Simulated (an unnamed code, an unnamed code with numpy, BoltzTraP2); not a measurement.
# InSe: |S| of electrons against n = N_ionised, fitted and tested on a withheld row

System: InSe, 2 In and 2 Se in the cell, space group C2/m. Cell as run: a = 6.224, b = 6.224, c = 4.564 Å, angles 109.4, 109.4, 38.6°, 4 atoms. From the study “What limits the mobility in InSe”.

Method: DFT PBEsol, scalar-relativistic, plane waves, PAW (unnamed code). Settings shared by all rows: cutoff 420 eV. The relaxation-time mobilities include in-scattering, computed again from the inputs after a first pass without it. The continuum model cannot tell whether a carrier traps itself on a few atoms, as holes do in many halides and oxides. Two models stand side by side: the polaron model dresses the carrier and counts polar modes alone, while the relaxation-time model keeps the bare mass and adds acoustic and impurity scattering, so their mobilities need not agree. Hellwarth's formula also reads low where kT is well under the phonon energy, by about 3kT/2ħω. These are closed-form models on parabolic, isotropic bands, good for trends.

Parabolic valleys; elastic rates added, polar scattering with in-scattering (Rode's ladder).

Results; the value marked ? is withheld:

```
n = N_ionised (cm⁻³)  |S| of electrons (μV/K)
            1.000e15                      982
            1.000e16                        ?
            1.000e17                      590
            1.000e18                      403
            1.000e19                      221
            1.000e20                       76
```

**Question.** What |S| of electrons should the row at n = N_ionised = 1.000e16 cm⁻³ hold? Fit a suitable law to the other rows.

**Law.** For a non-degenerate semiconductor the Seebeck coefficient moves by (k/e) ln 10 = 198 μV/K for each decade of carriers, a straight line in log10 n. Only rows with |S| over 200 μV/K (a picked bound, near the onset of degeneracy) and past any maximum of |S| are used. In symbols, S = c0 + c1 log10 n, with |S| of electrons in μV/K.

**Fit.** Least squares on 4 rows: the means are 17.25 for log10 n and 549 for the value; the sums about the means are Sxx = 8.75 and Sxy = -1668. So c1 = Sxy/Sxx = -190.63 and c0 = 549 − c1 × 17.25 = 3837.34.

```
n = N_ionised (cm⁻³)  log10 n  computed    fit  computed − fit
            1.000e15       15       982  977.9             4.1
            1.000e17       17       590  596.6            -6.6
            1.000e18       18       403  406.0            -3.0
            1.000e19       19       221  215.4             5.6
```

The slope is -191 μV/K a decade, 96 % of the non-degenerate 198.

**Prediction.** At n = N_ionised = 1.000e16 cm⁻³, log10 n = 16, so the law predicts 787.3 μV/K. The computed value is 784 μV/K, 3.3 below the prediction (0.4 % of it). The row lies between fitted rows, so this is an interpolation. The miss is smaller than the rms residual of the fit, 5.0.

Measured cost of this study's runs, whether or not they are used above (PBEsol, InSe, 4 atoms), all on 2 threads of Intel Xeon Platinum 8488C (Sapphire Rapids), shared host:

| program | run | k-mesh | cutoff | dense mesh | runs | wall time |
| --- | --- | --- | --- | --- | --- | --- |
| unnamed code | SCF | 6×6×4 | 420 eV | – | 1 | 3.1 s |
| unnamed code | cell relaxation | 6×6×6 | 420 eV | – | 1 | 24 s |
| unnamed code | cell relaxation | 8×8×6 | 420 eV | – | 2 | 33 to 68 s each |
| unnamed code | SCF, dense-mesh levels and bands, from a saved state | 8×8×6 | 420 eV | 10×10×10 | 1 | 21 s |
| unnamed code | SCF and states at listed k-points, from a saved state | 8×8×6 | 420 eV | – | 3 | 9 to 18 s each |
| BoltzTraP2 | BoltzTraP2 interpolation and integration | – | – | 10×10×10 | 2 | 4.3 to 4.9 s each |
| unnamed code | relaxation of atoms and states at listed k-points | 6×6×6 | 420 eV | – | 8 | 20 to 28 s each |
| unnamed code | SCF | 6×6×6 | 420 eV | – | 1 | 10 s |
| unnamed code | DFPT phonons | 8×8×6 | 420 eV | – | 1 | 8 min |
| unnamed code | SCF | 8×8×6 | 1170.1 eV | – | 1 | 34 s |
| unnamed code | SCF, dense-mesh levels and bands, from a saved state | 8×8×6 | 1170.1 eV | 10×10×10 | 1 | 1.7 min |
| unnamed code | SCF and states at listed k-points, from a saved state | 8×8×6 | 1170.1 eV | – | 3 | 41 to 96 s each |

[Launcher and loader lines and one remark on files are left out of these logs.]

[Logs are printed without paths, hosts, clocks, repeated set-up lines and the standing remarks that a program may print on its own settings, such as how far it seeks lower states.]

[Hosts, paths, dates, database ids (printed as entryN), source tags and the programs' standing remarks are cut or masked in the printed files.]
